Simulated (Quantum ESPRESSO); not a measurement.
# AlN (F-43m): functionals and potentials for phonons, part 3 of 5

How much do the vibrations of AlN (F-43m) move from one level of theory to another?

Quantum ESPRESSO 7.5; DFT LDA, scalar-relativistic, plane waves, PseudoDojo norm-conserving pseudopotentials.

So far, mean static dielectric tensor (ions relaxed, fixed cell): step 6 (zone-centre analysis) 8.25.

### Step 9. Self-consistent run for the response, PBE, PseudoDojo NC

Level of this step: DFT PBE, scalar-relativistic, plane waves, PseudoDojo norm-conserving pseudopotentials (Quantum ESPRESSO).

Input file scf.in:

```
&CONTROL
  calculation = 'scf'
  prefix      = 'x'
  outdir      = './tmp'
  pseudo_dir  = './pseudo'
  tprnfor     = .true.
  tstress     = .true.
/
&SYSTEM
  ibrav       = 2
  celldm(1)   = 8.31550677
  nat         = 2
  ntyp        = 2
  ecutwfc     = 84.0
  occupations = 'fixed'
  nbnd        = 6
/
&ELECTRONS
  conv_thr         = 1.0d-12
  mixing_beta      = 0.7
  electron_maxstep = 100
/
ATOMIC_SPECIES
 Al     26.9815  Al.upf
 N      14.0070  N.upf
ATOMIC_POSITIONS crystal
 Al     0.000000000   0.000000000   0.000000000
 N      0.750000000   0.750000000   0.750000000
K_POINTS automatic
 8 8 8 0 0 0
```

Run with:

```
OMP_NUM_THREADS=1 mpirun -n 4 pw.x -nk 4 -in scf.in > scf.out
```

Log:

```text
[banners, grids, parts of the stress and lines that vanish by symmetry left out]
[banner, memory and clock lines left out]
Program PWSCF v.7.5

[...]
kinetic-energy cutoff     =      84.0000  Ry
     charge density cutoff     =     336.0000  Ry
     scf convergence threshold =      1.0E-12
[...]
Exchange-correlation= PBE
                           (   1   4   3   4   0   0   0)
[...]
24 Sym. Ops. (no inversion) found
[...]
number of k points=    29
[...]
End of self-consistent calculation
[...]
highest occupied, lowest unoccupied level (ev):     6.7289   10.0411
!    total energy              =     -25.58571749 Ry
[...]
convergence has been achieved in  17 iterations
[...]
atom    1 type  1   force =     0.00000000    0.00000000    0.00000000
     atom    2 type  2   force =    -0.00000000    0.00000000   -0.00000000
     Total force =     0.000000     Total SCF correction =     0.000000
[...]
total   stress  (Ry/bohr**3)                   (kbar)     P=        0.14
[...]
XML data file, charge density, pseudopotentials, collected wavefunctions
```

Run time: 4.1 s. Hardware: 4 MPI ranks of Arm Neoverse V1, shared host; 16 s of CPU time.

Numbers from this step:

| Quantity | Value |
| --- | --- |
| pressure | 0.01400 GPa |

### Step 10. Linear response at Γ, PBE, PseudoDojo NC

It starts from a fresh copy of the ground state of step 9.

Input file ph.in:

```
phonons
&INPUTPH
  prefix = 'x'
  outdir = './tmp'
  fildyn = 'g.dyn'
  tr2_ph = 1.0d-18
  epsil  = .true.
/
0.000000000000 0.000000000000 0.000000000000
```

Run with:

```
OMP_NUM_THREADS=1 mpirun -n 4 ph.x -nk 4 -in ph.in > ph.out
```

Log:

```text
[banners, grids, parts of the stress and lines that vanish by symmetry left out]
[banner, memory and clock lines left out]
Program PHONON v.7.5

[...]
Exchange-correlation= PBE
                           (   1   4   3   4   0   0   0)
[...]
kinetic-energy cut-off    =      84.0000  Ry
     charge density cut-off    =     336.0000  Ry
     convergence threshold     =      1.0E-18
[...]
Exchange-correlation= PBE
                           (   1   4   3   4   0   0   0)
[...]
q = (   0.0000000   0.0000000   0.0000000 )
     25 Sym.Ops. (with q -> -q+G )
     G cutoff =  588.5143  (  15065 G-vectors)     FFT grid: ( 36, 36, 36)
     number of k points=    29
[...]
Mode symmetry, T_d (-43m)  point group:
[...]
Dielectric constant
[...]
End of electric fields calculation
          Dielectric constant in cartesian axis
          (       4.596027438      -0.000000000      -0.000000000 )
[...]
Ey  (        0.00000        2.52583        0.00000 )
      Ez  (       -0.00000        0.00000        2.52583 )
           atom    2  N     Mean Z*:       -2.52897
      Ex  (       -2.52897        0.00000        0.00000 )
      Ey  (       -0.00000       -2.52897       -0.00000 )
      Ez  (        0.00000       -0.00000       -2.52897 )
          Effective charges Sum: Mean:       -0.00315
[...]
Effective charges (d Force / dE) in cartesian axis with asr applied:
           atom    1  Al    Mean Z*:        2.52740
[...]
atom    2  N     Mean Z*:       -2.52740
[...]
q = (    0.000000000   0.000000000   0.000000000 )
[...]
freq (    1) =       0.014390 [THz] =       0.479983 [cm-1]
     freq (    2) =       0.014390 [THz] =       0.479983 [cm-1]
     freq (    3) =       0.014390 [THz] =       0.479983 [cm-1]
     freq (    4) =      19.263459 [THz] =     642.559837 [cm-1]
     freq (    5) =      19.263459 [THz] =     642.559837 [cm-1]
     freq (    6) =      19.263459 [THz] =     642.559837 [cm-1]
[...]
Mode symmetry, T_d (-43m)  point group:
     freq (   1-   3) =          0.5  [cm-1]   --> T_2  G_15 P_4   I+R
     freq (   4-   6) =        642.6  [cm-1]   --> T_2  G_15 P_4   I+R
```

Run time: 31 s. Hardware: 4 MPI ranks; 2.1 min of CPU time.

Numbers from this step:

```
miss of the charge sum rule                                       : 0.003140 e
largest acoustic frequency at the zone centre before the sum rule : 0.48 cm⁻¹
highest optical zone-centre mode (no LO-TO term)                  : 642.6 cm⁻¹
lowest optical zone-centre mode                                   : 642.6 cm⁻¹
mean high-frequency dielectric constant                           : 4.596
largest Born charge in size (third of the trace)                  : 2.529 e
```

Born charge (rows field, columns displacement), before the sum rule (e), principal values of the symmetric part by kind of site:

```
atom  atoms with these values    low  middle   high   mean
 Al1                        1   2.53    2.53   2.53   2.53
  N2                        1  -2.53   -2.53  -2.53  -2.53
```

In full for Al1:

```
2.53 0.00 0.00
0.00 2.53 0.00
0.00 0.00 2.53
```

The acoustic modes at Γ come out as far as 0.5 cm⁻¹ from zero, where they should vanish, a small numerical error; the Born charges miss their sum rule by 0.0031 e, which is good.

### Step 11. Modes with the sum rule, PBE, PseudoDojo NC

Input file dynmat.in:

```
&INPUT
  fildyn = 'g.dyn'
  asr    = 'simple'
  fileig = 'dynmat.eig'
  lperm  = .true.
/
```

Run with:

```
dynmat.x -in dynmat.in > dynmat.out
```

Log:

```text
[banners, grids, parts of the stress and lines that vanish by symmetry left out]
[banner, memory and clock lines left out]
Program DYNMAT v.7.5

     Reading Dynamical Matrix from file g.dyn
     ...Force constants read
     ...epsilon and Z* read
     A direction for q was not specified:TO-LO splitting will be absent

     Polarizability (A^3 units)
     multiply by 0.454819 for Clausius-Mossotti correction
         6.095688   -0.000000   -0.000000
        -0.000000    6.095688   -0.000000
[...]
IR activities are in (D/A)^2/amu units

# mode   [cm-1]    [THz]      IR
    1      0.00    0.0000    0.0000
    2      0.00    0.0000    0.0000
    3      0.00    0.0000    0.0000
    4    642.56   19.2634   15.9833
    5    642.56   19.2634   15.9833
    6    642.56   19.2634   15.9833

Electronic dielectric permittivity tensor (relative, adimensional)
[...]
... with zone-center polar mode contributions
[...]
0.000000    8.472036    0.000000
         0.000000    0.000000    8.472036
```

Run time: 0.44 s. Hardware: 1 thread.

This step gave:

```yaml
mean_static_dielectric_constant: 8.472
```

Unit eigenvectors of the mass-weighted matrix after the sum rule; no LO-TO term. Modes at Γ, with each element's share of the kinetic energy:

```
mode  frequency (cm⁻¹)  symmetry  Al %  N %
   1               0.0  acoustic    66   34
   2               0.0  acoustic    66   34
   3               0.0  acoustic    66   34
   4             642.6        T2    34   66
   5             642.6        T2    34   66
   6             642.6        T2    34   66
```

With PBE and PseudoDojo NC the highest optical mode lies at 643 cm⁻¹, -4.0 % from the first level, in a cell 4.7 % larger.

### Step 12. Check by a frozen phonon, PBE, PseudoDojo NC

The atoms are moved along one mode, by 0.015 Å at most in any Cartesian component, and the restoring forces give its frequency without the response code: a check of the response kernel of this functional.

Input file frozen.in:

```
&CONTROL
  calculation = 'scf'
  prefix      = 'x'
  outdir      = './tmp'
  pseudo_dir  = './pseudo'
  tprnfor     = .true.
/
&SYSTEM
  ibrav       = 2
  celldm(1)   = 8.31550677
  nat         = 2
  ntyp        = 2
  ecutwfc     = 84.0
  occupations = 'fixed'
  nbnd        = 6
/
&ELECTRONS
  conv_thr         = 1.0d-11
  mixing_beta      = 0.7
  electron_maxstep = 100
/
ATOMIC_SPECIES
 Al     26.9815  Al.upf
 N      14.0070  N.upf
ATOMIC_POSITIONS crystal
 Al     0.001769776  -0.001769776   0.001769776
 N      0.746591201   0.753408799   0.746591201
K_POINTS automatic
 8 8 8 0 0 0
```

Run with:

```
OMP_NUM_THREADS=1 mpirun -n 4 pw.x -nk 4 -in frozen.in > frozen.out
```

Log:

```text
[banners, grids, parts of the stress and lines that vanish by symmetry left out]
[banner, memory and clock lines left out]
Program PWSCF v.7.5

     G-vector sticks info

     bravais-lattice index     =            2
     lattice parameter (alat)  =       8.3155  a.u.
     unit-cell volume          =     143.7494 (a.u.)^3
     number of atoms/cell      =            2
     number of atomic types    =            2
     number of electrons       =         8.00
     number of Kohn-Sham states=            6
     kinetic-energy cutoff     =      84.0000  Ry
     charge density cutoff     =     336.0000  Ry
     scf convergence threshold =      1.0E-11
     mixing beta               =       0.7000
     number of iterations used =            8  plain     mixing
     Exchange-correlation= PBE
                           (   1   4   3   4   0   0   0)

     celldm(1)=   8.315507  celldm(2)=   0.000000  celldm(3)=   0.000000
     celldm(4)=   0.000000  celldm(5)=   0.000000  celldm(6)=   0.000000

     crystal axes: (cart. coord. in units of alat)
               a(1) = (  -0.500000   0.000000   0.500000 )
               a(2) = (   0.000000   0.500000   0.500000 )
               a(3) = (  -0.500000   0.500000   0.000000 )

     reciprocal axes: (cart. coord. in units 2 pi/alat)
               b(1) = ( -1.000000 -1.000000  1.000000 )
               b(2) = (  1.000000  1.000000  1.000000 )
               b(3) = ( -1.000000  1.000000 -1.000000 )

     PseudoPot. # 1 for Al read from file:
     ./pseudo/Al.upf
     Pseudo is Norm-conserving + core correction, Zval =  3.0
     Using radial grid of 1876 points,  6 beta functions with:
                l(1) =   0
                l(2) =   0
                l(3) =   1
                l(4) =   1
                l(5) =   2
                l(6) =   2

     PseudoPot. # 2 for N  read from file:
     ./pseudo/N.upf
     Pseudo is Norm-conserving + core correction, Zval =  5.0
     Using radial grid of 1058 points,  4 beta functions with:
                l(1) =   0
                l(2) =   0
                l(3) =   1
                l(4) =   1

     atomic species   valence    mass     pseudopotential
     Al                3.00    26.98150     Al( 1.00)
     N                 5.00    14.00700     N ( 1.00)

      4 Sym. Ops. (no inversion) found

   Cartesian axes

     site n.     atom                  positions (alat units)
         1        Al     tau(   1) = (  -0.0017698   0.0000000   0.0000000  )
         2        N      tau(   2) = (  -0.7465912   0.7500000   0.7500000  )

     number of k points=    95
                       cart. coord. in units 2pi/alat
        k(    1) = (   0.0000000   0.0000000   0.0000000), wk =   0.0039062
        k(    2) = (  -0.1250000   0.1250000  -0.1250000), wk =   0.0156250
        k(    3) = (  -0.2500000   0.2500000  -0.2500000), wk =   0.0156250
        [... further k-points left out ...]

     Dense  grid:    15065 G-vectors     FFT dimensions: (  36,  36,  36)

     Initial potential from superposition of free atoms

     starting charge       7.9975, renormalised to       8.0000
     Starting wfcs are    8 randomized atomic wfcs

     per-process dynamical memory:    17.7 Mb

     Self-consistent Calculation

     iteration #  1     ecut=    84.00 Ry     beta= 0.70
     Davidson diagonalization with overlap
     ethr =  1.00E-02,  avg # of iterations =  3.5

     total energy              =     -25.33131957 Ry
     estimated scf accuracy    <       0.60006174 Ry

     iteration #  2     ecut=    84.00 Ry     beta= 0.70
     Davidson diagonalization with overlap
     ethr =  7.50E-03,  avg # of iterations =  2.0

     total energy              =     -25.51488853 Ry
     estimated scf accuracy    <       0.41747563 Ry

     iteration #  3     ecut=    84.00 Ry     beta= 0.70
     Davidson diagonalization with overlap
     ethr =  5.22E-03,  avg # of iterations =  2.0

     total energy              =     -25.58092402 Ry
     estimated scf accuracy    <       0.00526725 Ry

     iteration #  4     ecut=    84.00 Ry     beta= 0.70
     Davidson diagonalization with overlap
     ethr =  6.58E-05,  avg # of iterations =  4.9

     total energy              =     -25.58469136 Ry
     estimated scf accuracy    <       0.01052270 Ry

     iteration #  5     ecut=    84.00 Ry     beta= 0.70
     Davidson diagonalization with overlap
     ethr =  6.58E-05,  avg # of iterations =  2.0

     total energy              =     -25.58513255 Ry
     estimated scf accuracy    <       0.00102241 Ry

     iteration #  6     ecut=    84.00 Ry     beta= 0.70
     Davidson diagonalization with overlap
     ethr =  1.28E-05,  avg # of iterations =  3.0

     total energy              =     -25.58545686 Ry
     estimated scf accuracy    <       0.00000831 Ry

     iteration #  7     ecut=    84.00 Ry     beta= 0.70
     Davidson diagonalization with overlap
     ethr =  1.04E-07,  avg # of iterations =  5.4

     total energy              =     -25.58544966 Ry
     estimated scf accuracy    <       0.00008676 Ry

     iteration #  8     ecut=    84.00 Ry     beta= 0.70
     Davidson diagonalization with overlap
     ethr =  1.04E-07,  avg # of iterations =  2.2

     total energy              =     -25.58544627 Ry
     estimated scf accuracy    <       0.00001726 Ry

     iteration #  9     ecut=    84.00 Ry     beta= 0.70
     Davidson diagonalization with overlap
     ethr =  1.04E-07,  avg # of iterations =  2.2

     total energy              =     -25.58545034 Ry
     estimated scf accuracy    <       0.00000004 Ry

     iteration # 10     ecut=    84.00 Ry     beta= 0.70
     Davidson diagonalization with overlap
     ethr =  5.51E-10,  avg # of iterations =  3.6

     total energy              =     -25.58545041 Ry
     estimated scf accuracy    <          1.8E-09 Ry

     iteration # 11     ecut=    84.00 Ry     beta= 0.70
     Davidson diagonalization with overlap
     ethr =  2.26E-11,  avg # of iterations =  3.7

     total energy              =     -25.58545039 Ry
     estimated scf accuracy    <       0.00000005 Ry

     iteration # 12     ecut=    84.00 Ry     beta= 0.70
     Davidson diagonalization with overlap
     ethr =  2.26E-11,  avg # of iterations =  3.8

     total energy              =     -25.58545040 Ry
     estimated scf accuracy    <          5.1E-10 Ry

     iteration # 13     ecut=    84.00 Ry     beta= 0.70
     Davidson diagonalization with overlap
     ethr =  6.32E-12,  avg # of iterations =  2.3

     total energy              =     -25.58545040 Ry
     estimated scf accuracy    <          1.2E-10 Ry

     iteration # 14     ecut=    84.00 Ry     beta= 0.70
     Davidson diagonalization with overlap
     ethr =  1.46E-12,  avg # of iterations =  1.9

     End of self-consistent calculation

          k = 0.0000 0.0000 0.0000 (  1893 PWs)   bands (ev):

    -8.1111   6.6690   6.7292   6.7874  10.7259  19.0963

          k =-0.1250 0.1250-0.1250 (  1880 PWs)   bands (ev):

    -7.8897   5.5229   6.6322   6.7082  11.6629  18.5232

     [... levels at further k-points left out ...]

     highest occupied, lowest unoccupied level (ev):     6.7874   10.0406

!    total energy              =     -25.58545040 Ry
     estimated scf accuracy    <          2.4E-12 Ry

     The total energy is the sum of the following terms:
     one-electron contribution =      -1.16281014 Ry
     hartree contribution      =       5.68533704 Ry
     xc contribution           =      -8.46928987 Ry
     ewald contribution        =     -21.63868742 Ry

     convergence has been achieved in  14 iterations

     Forces acting on atoms (cartesian axes, Ry/au):

     atom    1 type  1   force =     0.01240162    0.00000000    0.00000000
     atom    2 type  2   force =    -0.01240162    0.00000000    0.00000000

     Total force =     0.017539     Total SCF correction =     0.000000

     XML data file, charge density, pseudopotentials, collected wavefunctions
```

It took 8.4 s on 4 MPI ranks; 33 s of CPU time.

Numbers from this step:

| Property | Result |
| --- | --- |
| gap on the k-mesh | 3.253 eV |
| frequency from the forces | 642.4 cm⁻¹ |
| frequency from linear response | 642.6 cm⁻¹ |

The forces give 642.4 cm⁻¹ against 642.6 cm⁻¹ from linear response after the sum rule.

### Step 13. Relaxing the cell and atoms, rVV10, GBRV ultrasoft

The potential files change with the level, under the same file names as before; they were made for another functional, which input_dft overrides.

This step: DFT rVV10, scalar-relativistic, plane waves, GBRV ultrasoft pseudopotentials (Quantum ESPRESSO 7.5).

Input file relax.in:

```
&CONTROL
  calculation   = 'vc-relax'
  prefix        = 'x'
  outdir        = './tmp'
  pseudo_dir    = './pseudo'
  tprnfor       = .true.
  tstress       = .true.
  forc_conv_thr = 2.0d-05
  etot_conv_thr = 1.0d-07
  nstep         = 40
/
&SYSTEM
  ibrav       = 2
  celldm(1)   = 8.18818816
  nat         = 2
  ntyp        = 2
  ecutwfc     = 54
  ecutrho     = 324.0
  input_dft   = 'rvv10'
  occupations = 'fixed'
  nbnd        = 6
/
&ELECTRONS
  conv_thr         = 1.0d-11
  mixing_beta      = 0.7
  electron_maxstep = 100
/
&IONS
/
&CELL
  press_conv_thr = 0.2
/
ATOMIC_SPECIES
 Al     26.9815  Al.upf
 N      14.0070  N.upf
ATOMIC_POSITIONS crystal
 Al     0.000000000   0.000000000   0.000000000
 N      0.750000000   0.750000000   0.750000000
K_POINTS automatic
 8 8 8 0 0 0
```

Run with:

```
OMP_NUM_THREADS=1 mpirun -n 4 pw.x -nk 4 -in relax.in > relax.out
```

Log:

```text
[banners, grids, parts of the stress and lines that vanish by symmetry left out]
[banner, memory and clock lines left out]
Program PWSCF v.7.5

[...]
Exchange-correlation= RVV10
                           (   1   4  13   4  26   0   0)
[...]
kinetic-energy cutoff     =      54.0000  Ry
     charge density cutoff     =     324.0000  Ry
     scf convergence threshold =      1.0E-11
[...]
energy convergence thresh.=      1.0E-07
     force convergence thresh. =      2.0E-05
     press convergence thresh. =      2.0E-01
     Exchange-correlation= RVV10
                           (   1   4  13   4  26   0   0)
[...]
24 Sym. Ops. (no inversion) found
[...]
number of k points=    29
[...]
End of self-consistent calculation
[...]
highest occupied, lowest unoccupied level (ev):     7.3169   10.7781
!    total energy              =     -27.12765561 Ry
[...]
kinetic-energy cutoff     =      54.0000  Ry
     charge density cutoff     =     324.0000  Ry
     scf convergence threshold =      1.0E-13
[...]
press convergence thresh. =      2.0E-01
     Exchange-correlation= RVV10
                           (   1   4  13   4  26   0   0)
[...]
24 Sym. Ops. (no inversion) found
[...]
number of k points=    29
[...]
End of self-consistent calculation
[...]
highest occupied, lowest unoccupied level (ev):     6.6815   10.1043
!    total energy              =     -27.13133008 Ry
[...]
convergence has been achieved in  19 iterations
[...]
atom    1 type  1   force =     0.00000000   -0.00000000    0.00000000
     atom    2 type  2   force =     0.00000000    0.00000000   -0.00000000
     Total force =     0.000000     Total SCF correction =     0.000000
[...]
total   stress  (Ry/bohr**3)                   (kbar)     P=        0.00
[...]
XML data file, charge density, pseudopotentials, collected wavefunctions
```

Wall time 16 s (4 MPI ranks); 64 s of CPU time.

The steps of the relaxation:

```
step  energy less that of the first step (eV)  largest force (eV/Å)  pressure (GPa)  volume (Å³)
   1                                   0.0000                0.0000           12.93        20.34
   2                                  -0.0485                0.0000           -0.86        21.71
   3                                  -0.0488                0.0000           -0.07        21.62
   4                                  -0.0488                0.0000            0.00        21.61
   5                                  -0.0488                0.0000            0.00        21.61
   6                                  -0.0500                0.0000            0.00        21.61
```

```
conventional cell, symmetrised  before  after  change
                         a (Å)   4.333  4.421  +2.0 %
                         b (Å)   4.333  4.421  +2.0 %
                         c (Å)   4.333  4.421  +2.0 %
              volume (Å³/atom)   10.17  10.80  +6.2 %
```

The relaxed structure:

```cif
data_structure
_symmetry_space_group_name_H-M 'P 1'
_symmetry_Int_Tables_number 1
_cell_length_a 3.1264
_cell_length_b 3.1264
_cell_length_c 3.1264
_cell_angle_alpha 60.000
_cell_angle_beta 60.000
_cell_angle_gamma 60.000
_cell_volume 21.61
loop_
_atom_site_label
_atom_site_type_symbol
_atom_site_fract_x
_atom_site_fract_y
_atom_site_fract_z
_atom_site_occupancy
Al1 Al 0.00000 0.00000 0.00000 1
N2 N 0.75000 0.75000 0.75000 1
```

Read from the output:

```
volume per atom   : 10.80 Å³
pressure          : 0 GPa
gap on the k-mesh : 3.423 eV
```

The volume changes by +6.2 % from the cell with which this run began.

(Continued in part 4 of 5.)

[Host names and launcher messages were left out of these logs when they were recorded.]

[Logs are printed without paths, hosts, clocks, repeated set-up lines and the standing remarks that a program may print on its own settings, such as how far it seeks lower states.]

[Hosts, paths, dates, database ids (printed as entryN), source tags and the programs' standing remarks are cut or masked in the printed files.]
